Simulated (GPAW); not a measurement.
Two runs on AlH3 (R-3c).

The structure is trigonal, space group R-3c (No. 167). The conventional cell has a = 4.449 Å, b = 4.449 Å, c = 11.804 Å, α = 90.00°, β = 90.00°, γ = 120.00°. Al has 6 H at 1.72 Å nearest. Nearest to H lie 2 Al at 1.72 Å. Farther neighbours are not listed.

```xyz
8
Lattice="2.2247 1.2844 3.9346 -2.2247 1.2844 3.9346 0.0000 -2.5688 3.9346" Properties=species:S:1:pos:R:3 pbc="T T T"
Al    0.0000    0.0000    0.0000
Al    0.0000    0.0000    5.9019
H     0.5695    1.2844    6.8855
H    -1.3971   -0.1490    6.8855
H     0.8276   -1.1354    6.8855
H    -0.5695   -1.2844    4.9182
H     1.3971    0.1490    4.9182
H    -0.8276    1.1354    4.9182
```

The cell and positions come from the Crystallography Open Database and are kept as given unless a step says otherwise.

The first (GPAW, G0W0 on LDA, PAW, 4×4×4 mesh, 80 bands, screening to 65 eV, Godby-Needs plasmon pole) moved the gap on the mesh from 1.96 eV to 4.04 eV.

**Question.** What gap does the second give (GPAW, G0W0 on LDA, PAW, 4×4×4 mesh, 80 bands, screening to 65 eV, multipole)?

4.03 eV, that is −0.01 eV from the first. These two treatments agree here; that need not hold for other pole counts or grids.

These stock PAW sets were not made for GW.

In the G0W0 run levels were corrected at 2 k points alone, so a gap called «on the mesh» is the least over those, and an edge elsewhere would be missed.

Wall times in the study that this comes from, which may hold more runs than are used here (GPAW, LDA, AlH3, 8 atoms, k-mesh 4×4×4, cutoff 600 eV), all on 4 MPI ranks of Intel Xeon Platinum 8488C (Sapphire Rapids), shared host:

| run | bands | screening cutoff | frequencies | wall time |
| --- | --- | --- | --- | --- |
| states at fixed density | 90 | – | – | 21 s |
| G0W0 | 80 | 65 eV | plasmon pole | 40 s |
| G0W0 | 80 | 65 eV | – | 48 s |

Each time is that of one step. Some steps read the files of earlier runs, which need not all be listed here.

[Paths, hosts, dates, memory and timing lines, banners, echoed tables and standing remarks are left out of the program output.]

[Logs are printed without paths, hosts, clocks, repeated set-up lines and the standing remarks that a program may print on its own settings, such as how far it seeks lower states.]

[Runs of the session that timed out or met a known fault of the program may be left out.]

[Hosts, paths, dates, database ids (printed as entryN), source tags and the programs' standing remarks are cut or masked in the printed files.]
